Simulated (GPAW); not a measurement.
# ZrB2: what the settings do to the optical spectrum

Aim: to see which settings the spectrum of ZrB2 depends on, and what each costs.

Calculated with GPAW 26.7.0; DFT, PBE, plane-wave PAW (GPAW data sets), scalar-relativistic, RPA, optical limit.

## Step 1: Set-up

It takes space group P6/mmm (No. 191, hexagonal). The conventional cell has a = 3.170 Å, b = 3.170 Å, c = 3.533 Å, α = 90.00°, β = 90.00°, γ = 120.00°. Zr has 12 B at 2.54 Å nearest. Nearest to B lie 3 B at 1.83 Å and 6 Zr at 2.54 Å. Farther neighbours are not listed.

## Step 2: Ground state

First the ground state: is it a metal or has it a gap?

This step: DFT, PBE, plane-wave PAW (GPAW data sets), scalar-relativistic, ground state (GPAW 26.7.0).

Contents of gs.py:

```python
from ase import Atoms
from ase.dft.bandgap import bandgap
from gpaw import GPAW, PW, FermiDirac

atoms = Atoms(['Zr', 'B', 'B'],
              cell=[[3.17000000, 0.00000000, 0.00000000],
                    [-1.58500000, 2.74530053, 0.00000000],
                    [0.00000000, 0.00000000, 3.53300000]],
              scaled_positions=[[0.00000000, 0.00000000, 0.00000000],
                                [0.66666667, 0.33333333, 0.50000000],
                                [0.33333333, 0.66666667, 0.50000000]],
              pbc=[True, True, True])
atoms.calc = GPAW(mode=PW(400), xc='PBE', kpts={'size': (8, 8, 6), 'gamma': True},
                  occupations=FermiDirac(0.05), maxiter=150, txt='gs.txt')
print('energy (eV)', atoms.get_potential_energy())
print('Fermi level (eV)', atoms.calc.get_fermi_level())
print('valence electrons', atoms.calc.get_number_of_electrons())
print('gap (eV)', bandgap(atoms.calc, output=None)[0])
print('direct gap (eV)', bandgap(atoms.calc, direct=True, output=None)[0])
atoms.calc.write('gs.gpw')
```

Run with:

```
$ OMP_NUM_THREADS=1 python gs.py
```

Numbers of over 12 decimals in the logs are rounded to 6 here.

Log:

```text
__  _  _
 | _ |_)|_||  |
 |__||  | ||/\| - 26.7.0

Versions:
  Python: 3.12.14
  ASE:    3.29.0
  Numpy:  2.5.5
  Scipy:  1.18.1
  Libxc:  7.0.0

Input parameters:
  mode=PW(ecut=400.0),
  kpts=MonkhorstPack(size=(8, 8, 6), gamma=True),
  maxiter=150,
  occupations=Occupations(name='fermi-dirac', width=0.05, fixmagmom=False),
  xc=XC(name='PBE')

Diagonalizing LCAO Hamiltonian
Converting LCAO to pw mode

         B  B

[...]
| band index |      eig [eV] | occ [0-2] |
|          0 |       -36.669 |     2.000 |
|          1 |       -14.871 |     2.000 |
|          2 |       -14.313 |     2.000 |
[...]
|         13 |        17.113 |     0.000 |
|         14 |        17.113 |     0.000 |

No gap
No difference between direct/indirect transitions

--- standard output ---
energy (eV) -23.791215
Fermi level (eV) 12.098433
valence electrons 18.0
gap (eV) 0.0
direct gap (eV) 0.0
[key lines of the parts left out:]
Converged in 8 steps
Free energy:     -23.792361
dipole moment: (-5.770386, -9.994602, -12.862318)  # |e|*Ang
```

The job ended after 8.1 s (1 thread of Arm Neoverse V1, shared host; peak memory 0.13 GiB).

This step gave:

* energy: -23.79 eV
* Fermi energy: 12.10 eV
* electrons: 18

There are states at the Fermi level within the smearing, so the occupations stay smeared and the carriers get a Drude term.

## Step 3: Bands for the response

The response needs many more empty bands than the density does.

This step: DFT, PBE, plane-wave PAW (GPAW data sets), scalar-relativistic, bands at fixed density (GPAW 26.7.0).

Contents of nscf.py:

```python
from ase.dft.bandgap import bandgap
from gpaw import GPAW, FermiDirac

calc = GPAW('gs.gpw').fixed_density(kpts={'size': (18, 18, 12), 'gamma': True}, nbands=34, convergence={'bands': 28},
                                    occupations=FermiDirac(0.05), txt='nscf.txt')
print('gap (eV)', bandgap(calc, output=None)[0])
print('direct gap (eV)', bandgap(calc, direct=True, output=None)[0])
calc.write('full.gpw', mode='all')
```

Run with:

```
$ OMP_NUM_THREADS=1 python nscf.py
```

Log:

```text
Diagonalizing LCAO Hamiltonian
Converting LCAO to pw mode
convergence criteria:
- Maximum integral of absolute [eigenst]ate change: 4e-08 eV^2 / valence electron
maximum number of iterations: 150

SCF iterations
|iter     |      energy | eigst |  dens |
|iter:   1||             | +2.63 |       |
|iter:   2||             | +0.79 |       |
|iter:   3||             | -0.77 |       |
[...]
|iter:   7||             | -6.51 |       |
|iter:   8||             | -7.38 |       |
|iter:   9||             | -8.02c|       |
SCF steps: 9
  __  _  _
 | _ |_)|_||  |
 |__||  | ||/\| - 26.7.0

Versions:
  Python: 3.12.14
  ASE:    3.29.0
  Numpy:  2.5.5
  Scipy:  1.18.1
  Libxc:  7.0.0

Input parameters:
  mode=PW(ecut=400.0),
  convergence={'bands': 28},
  gpts=array([15, 15, 18]),
  kpts=MonkhorstPack(size=(18, 18, 12), gamma=True),
  maxiter=150,
  nbands=34,
  occupations=Occupations(name='fermi-dirac', width=0.05, fixmagmom=False),
  parallel={},
  xc=XC(name='PBE')

--- standard output ---
gap (eV) 0.0
direct gap (eV) 0.0
```

Wall time 87 s (1 thread); peak memory 0.25 GiB.

## Step 4: Dielectric function, RPA

Transitions between filled and empty bands, summed over the zone, give the optical response, so mesh, band count and broadening shape it.

The induced potential is part of this response.

This step: DFT, PBE, plane-wave PAW (GPAW data sets), scalar-relativistic, RPA, optical limit (GPAW 26.7.0).

Contents of df.py:

```python
from gpaw.response.df import DielectricFunction

df = DielectricFunction('full.gpw', frequencies={'type': 'nonlinear', 'domega0': 0.03, 'omega2': 8},
                        ecut=80,
                        eta=0.1,
                        nbands=28,
                        rate=0.1,
                        txt='df.txt')
for direction in ['x', 'z']:
    df.get_dielectric_function(xc='RPA', direction=direction, filename=f'df_{direction}.csv')
```

Run with:

```
$ OMP_NUM_THREADS=1 python df.py
```

Log:

```text
Using integrator: PointIntegrator
NonLinearFrequencyDescriptor(from 0.000 to 80.325 eV, 520 points)
Nonperiodic BCs:  [False False False]
Using integrator: PointIntegrator
NonLinearFrequencyDescriptor(from 0.000 to 80.325 eV, 520 points)
Nonperiodic BCs:  [False False False]
Using integrator: PointIntegrator

Calculating chi0 body with:
    Ground state adapter containing:
    Number of spins: 1
    Number of kpoints: 3888
    Number of irreducible kpoints: 259
    Number of completely occupied states: 8
    Number of partially occupied states: 12

[...]
Integral kind: spectral function wings

Calculating drude chi0 with:
    Number of frequency points:520
    Plasma frequency decay rate: 0.1 eV

    Ground state adapter containing:
    Number of spins: 1
    Number of kpoints: 3888
    Number of irreducible kpoints: 259
    Number of completely occupied states: 8
    Number of partially occupied states: 12

Symmetries of q_c:
    Direct symmetries (Uq -> q): 24
    Indirect symmetries (TUq -> q): 0
In total 24 allowed symmetries.

259 groups of equivalent kpoints. 93.338477% reduction.

Integral kind: intraband
Plasma frequency:
[[5.68-0.j 0.  +0.j 0.  +0.j]
 [0.  +0.j 5.68-0.j 0.  +0.j]
 [0.  +0.j 0.  +0.j 3.45-0.j]]
```

Run time: 22 s. Hardware: 1 thread; peak memory 0.31 GiB.

The Im ε has structure finer than the step of the table below, so its rows give means over 1 eV, whole bins alone (the curve runs from 0.305 to 19.9 eV). Peaks (eV: height): E ∥ x 1.1: 37.3, 2.2: 25.0; E ∥ z 0.8: 35.1, 1.0: 35.6, 3.6: 15.5.

Sum at mesh points, not converged in k. Table of Im ε by photon energy; means over each step:

```
photon energy (eV)  E ∥ x  E ∥ z
                 1   32.8   27.2
                 2   21.7   20.8
                 3   12.3   12.8
                 4   10.4   12.0
                 5   8.34   8.70
                 6   7.61   7.22
                 7   7.35   7.94
                 8   7.02   7.72
                 9   6.96   6.72
                10   6.45   5.42
                11   3.98   3.36
                12   3.03   2.31
                13   2.24   1.75
                14   1.73   1.37
                15   1.16   1.09
                16  0.970  0.795
                17  0.761  0.592
                18  0.636  0.559
                19  0.507  0.466
```

## Step 5: Broadening, 0.3 eV

Only the lines' width or shape changes, not the transitions.

Contents of df.py:

```python
from gpaw.response.df import DielectricFunction

df = DielectricFunction('full.gpw', frequencies={'type': 'nonlinear', 'domega0': 0.03, 'omega2': 8},
                        ecut=80,
                        eta=0.3,
                        nbands=28,
                        rate=0.1,
                        txt='df.txt')
for direction in ['x']:
    df.get_dielectric_function(xc='RPA', direction=direction, filename=f'df_{direction}.csv')
```

Run with:

```
$ OMP_NUM_THREADS=1 python df.py
```

Log:

```text
Using integrator: PointIntegrator
NonLinearFrequencyDescriptor(from 0.000 to 80.325 eV, 520 points)
Nonperiodic BCs:  [False False False]
Using integrator: PointIntegrator
NonLinearFrequencyDescriptor(from 0.000 to 80.325 eV, 520 points)
Nonperiodic BCs:  [False False False]
Using integrator: PointIntegrator

Calculating chi0 body with:
    Ground state adapter containing:
    Number of spins: 1
    Number of kpoints: 3888
    Number of irreducible kpoints: 259
    Number of completely occupied states: 8
    Number of partially occupied states: 12

[...]
Integral kind: spectral function wings

Calculating drude chi0 with:
    Number of frequency points:520
    Plasma frequency decay rate: 0.1 eV

    Ground state adapter containing:
    Number of spins: 1
    Number of kpoints: 3888
    Number of irreducible kpoints: 259
    Number of completely occupied states: 8
    Number of partially occupied states: 12

Symmetries of q_c:
    Direct symmetries (Uq -> q): 24
    Indirect symmetries (TUq -> q): 0
In total 24 allowed symmetries.

259 groups of equivalent kpoints. 93.338477% reduction.

Integral kind: intraband
Plasma frequency:
[[5.68-0.j 0.  +0.j 0.  +0.j]
 [0.  +0.j 5.68-0.j 0.  +0.j]
 [0.  +0.j 0.  +0.j 3.45-0.j]]
```

Elapsed: 21 s, on 1 thread; peak memory 0.31 GiB.

The Im ε has structure finer than the step of the table below, so its rows give means over 0.5 eV, whole bins alone (the curve runs from 0.305 to 19.9 eV). Peaks (eV: height): base run 1.08: 37.3, 2.17: 25.0.

The runs together. Im ε against photon energy; means over each step:

```
photon energy (eV)  base run  broadening, 0.3 eV
               1.0      33.0                26.4
               1.5      26.3                22.9
               2.0      21.7                19.5
               2.5      16.3                15.7
               3.0      12.5                12.3
               3.5      11.6                11.3
               4.0      9.89                9.94
               4.5      8.98                8.88
               5.0      8.22                8.23
               5.5      8.17                8.02
               6.0      7.67                7.54
               6.5      7.03                7.12
               7.0      7.46                7.23
               7.5      7.29                7.12
               8.0      6.94                6.89
               8.5      7.33                7.00
               9.0      7.12                6.77
               9.5      6.42                6.36
              10.0      6.73                6.18
              10.5      5.36                5.18
              11.0      3.80                4.03
              11.5      3.44                3.49
              12.0      3.06                3.07
              12.5      2.46                2.60
              13.0      2.31                2.32
              13.5      1.99                2.03
              14.0      1.70                1.76
              14.5      1.41                1.48
              15.0      1.15                1.25
              15.5      1.08                1.13
              16.0     0.960                1.01
              16.5     0.822               0.889
              17.0     0.769               0.811
              17.5     0.712               0.746
              18.0     0.634               0.670
              18.5     0.556               0.594
              19.0     0.514               0.539
              19.5     0.413               0.460
```

## Step 6: Local-field cutoff, 130 eV

The size of the dielectric matrix is changed.

Contents of df.py:

```python
from gpaw.response.df import DielectricFunction

df = DielectricFunction('full.gpw', frequencies={'type': 'nonlinear', 'domega0': 0.03, 'omega2': 8},
                        ecut=130,
                        eta=0.1,
                        nbands=28,
                        rate=0.1,
                        txt='df.txt')
for direction in ['z']:
    df.get_dielectric_function(xc='RPA', direction=direction, filename=f'df_{direction}.csv')
```

Run with:

```
$ OMP_NUM_THREADS=1 python df.py
```

Log:

```text
Using integrator: PointIntegrator
NonLinearFrequencyDescriptor(from 0.000 to 80.325 eV, 520 points)
Nonperiodic BCs:  [False False False]
Using integrator: PointIntegrator
NonLinearFrequencyDescriptor(from 0.000 to 80.325 eV, 520 points)
Nonperiodic BCs:  [False False False]
Using integrator: PointIntegrator

Calculating chi0 body with:
    Ground state adapter containing:
    Number of spins: 1
    Number of kpoints: 3888
    Number of irreducible kpoints: 259
    Number of completely occupied states: 8
    Number of partially occupied states: 12

[...]
Integral kind: spectral function wings

Calculating drude chi0 with:
    Number of frequency points:520
    Plasma frequency decay rate: 0.1 eV

    Ground state adapter containing:
    Number of spins: 1
    Number of kpoints: 3888
    Number of irreducible kpoints: 259
    Number of completely occupied states: 8
    Number of partially occupied states: 12

Symmetries of q_c:
    Direct symmetries (Uq -> q): 24
    Indirect symmetries (TUq -> q): 0
In total 24 allowed symmetries.

259 groups of equivalent kpoints. 93.338477% reduction.

Integral kind: intraband
Plasma frequency:
[[5.68-0.j 0.  +0.j 0.  +0.j]
 [0.  +0.j 5.68-0.j 0.  +0.j]
 [0.  +0.j 0.  +0.j 3.45-0.j]]
```

Run time: 26 s. Hardware: 1 thread; peak memory 0.51 GiB.

The Im ε has structure finer than the step of the table below, so its rows give means over 0.5 eV, whole bins alone (the curve runs from 0.305 to 19.9 eV). Peaks (eV: height): base run 0.81: 35.1, 1.04: 35.6, 3.64: 15.5; local-field cutoff, 130 eV 0.81: 35.1, 1.04: 35.6, 3.64: 15.5.

The runs together. Im ε against photon energy; means over each step:

```
photon energy (eV)  base run  local-field cutoff, 130 eV
               1.0      31.3                        31.3
               1.5      21.8                        21.8
               2.0      20.8                        20.8
               2.5      17.9                        17.9
               3.0      12.4                        12.4
               3.5      13.2                        13.2
               4.0      11.5                        11.5
               4.5      10.2                        10.2
               5.0      8.27                        8.26
               5.5      8.36                        8.35
               6.0      6.92                        6.91
               6.5      6.85                        6.83
               7.0      8.30                        8.26
               7.5      8.36                        8.32
               8.0      7.17                        7.13
               8.5      8.30                        8.25
               9.0      6.48                        6.48
               9.5      5.72                        5.71
              10.0      5.57                        5.61
              10.5      4.47                        4.49
              11.0      3.29                        3.31
              11.5      2.45                        2.45
              12.0      2.41                        2.41
              12.5      1.99                        1.99
              13.0      1.74                        1.74
              13.5      1.60                        1.60
              14.0      1.41                        1.41
              14.5      1.09                        1.10
              15.0      1.12                        1.12
              15.5     0.940                       0.942
              16.0     0.835                       0.837
              16.5     0.638                       0.639
              17.0     0.599                       0.601
              17.5     0.529                       0.529
              18.0     0.570                       0.571
              18.5     0.550                       0.551
              19.0     0.457                       0.458
              19.5     0.410                       0.410
```

## Step 7: Carrier damping, 0.4 eV

The Drude term's damping is changed.

Contents of df.py:

```python
from gpaw.response.df import DielectricFunction

df = DielectricFunction('full.gpw', frequencies={'type': 'nonlinear', 'domega0': 0.03, 'omega2': 8},
                        ecut=80,
                        eta=0.1,
                        nbands=28,
                        rate=0.4,
                        txt='df.txt')
for direction in ['x']:
    df.get_dielectric_function(xc='RPA', direction=direction, filename=f'df_{direction}.csv')
```

Run with:

```
$ OMP_NUM_THREADS=1 python df.py
```

Log:

```text
Using integrator: PointIntegrator
NonLinearFrequencyDescriptor(from 0.000 to 80.325 eV, 520 points)
Nonperiodic BCs:  [False False False]
Using integrator: PointIntegrator
NonLinearFrequencyDescriptor(from 0.000 to 80.325 eV, 520 points)
Nonperiodic BCs:  [False False False]
Using integrator: PointIntegrator

Calculating chi0 body with:
    Ground state adapter containing:
    Number of spins: 1
    Number of kpoints: 3888
    Number of irreducible kpoints: 259
    Number of completely occupied states: 8
    Number of partially occupied states: 12

[...]
Integral kind: spectral function wings

Calculating drude chi0 with:
    Number of frequency points:520
    Plasma frequency decay rate: 0.4 eV

    Ground state adapter containing:
    Number of spins: 1
    Number of kpoints: 3888
    Number of irreducible kpoints: 259
    Number of completely occupied states: 8
    Number of partially occupied states: 12

Symmetries of q_c:
    Direct symmetries (Uq -> q): 24
    Indirect symmetries (TUq -> q): 0
In total 24 allowed symmetries.

259 groups of equivalent kpoints. 93.338477% reduction.

Integral kind: intraband
Plasma frequency:
[[5.68-0.j 0.  +0.j 0.  +0.j]
 [0.  +0.j 5.68-0.j 0.  +0.j]
 [0.  +0.j 0.  +0.j 3.45-0.j]]
```

It took 22 s on 1 thread; peak memory 0.31 GiB.

The runs together. Im ε against photon energy; read off at these points:

```
photon energy (eV)  base run  carrier damping, 0.4 eV
              0.50      52.6                        -
              1.00      33.9                        -
              1.08      37.2                        -
              1.50      24.1                     28.9
              2.00      19.6                     21.8
              2.17      25.0                     26.8
              2.50      17.4                     18.5
              3.00      11.3                     12.0
              3.18      14.6                     15.2
              3.50      12.0                     12.4
              4.00      10.2                     10.5
              4.50      9.00                     9.20
              5.00      7.75                     7.90
              5.50      8.23                     8.35
              6.00      7.46                     7.55
              6.50      7.31                     7.38
              7.00      7.62                     7.67
              7.50      7.34                     7.39
              8.00      7.03                     7.06
              8.50      7.34                     7.37
              9.00      7.01                     7.04
              9.50      6.14                     6.16
             10.00      6.62                     6.63
             10.50      5.32                     5.33
             11.00      3.74                     3.75
             11.50      3.49                     3.50
             12.00      3.03                     3.04
             12.50      2.37                     2.38
             13.00      2.35                     2.36
             13.50      2.07                     2.08
             14.00      1.66                     1.67
             14.50      1.40                     1.40
             15.00      1.15                     1.15
             15.50      1.08                     1.09
             16.00     0.944                    0.949
             16.50     0.827                    0.832
             17.00     0.792                    0.796
             17.50     0.690                    0.693
             18.00     0.637                    0.640
             18.50     0.586                    0.589
             19.00     0.524                    0.527
             19.50     0.402                    0.405
```

## Step 8: Results

In words: The carriers' damping of 0.1 eV is typed, not computed; it shapes the response at the lowest energies. In this version of GPAW the matrix elements of the optical limit are incomplete, which can lower ε − 1 by up to a tenth where first-row anions or d states rule, and shift it by more in d metals. GPAW's carrier term has the form −ωp²/(ω + i·rate)², which damps like twice the rate and fails at low energy, so the curves leave the lowest energies out. In the base run the sum runs over mesh points 0.15 Å⁻¹ apart with no interpolation, so peaks are partly noise of the mesh, and the Drude plasma energy, a sum over the Fermi surface, isn't converged. Besides steps told in other documents, this task had 1 step that the program refused or didn't finish; those not told in a step above aren't shown.

[Machine, clock and banner lines and Python warnings are left out of the logs.]

[Logs are printed without paths, hosts, clocks, repeated set-up lines and the standing remarks that a program may print on its own settings, such as how far it seeks lower states.]

[Hosts, paths, dates, database ids (printed as entryN), source tags and the programs' standing remarks are cut or masked in the printed files.]
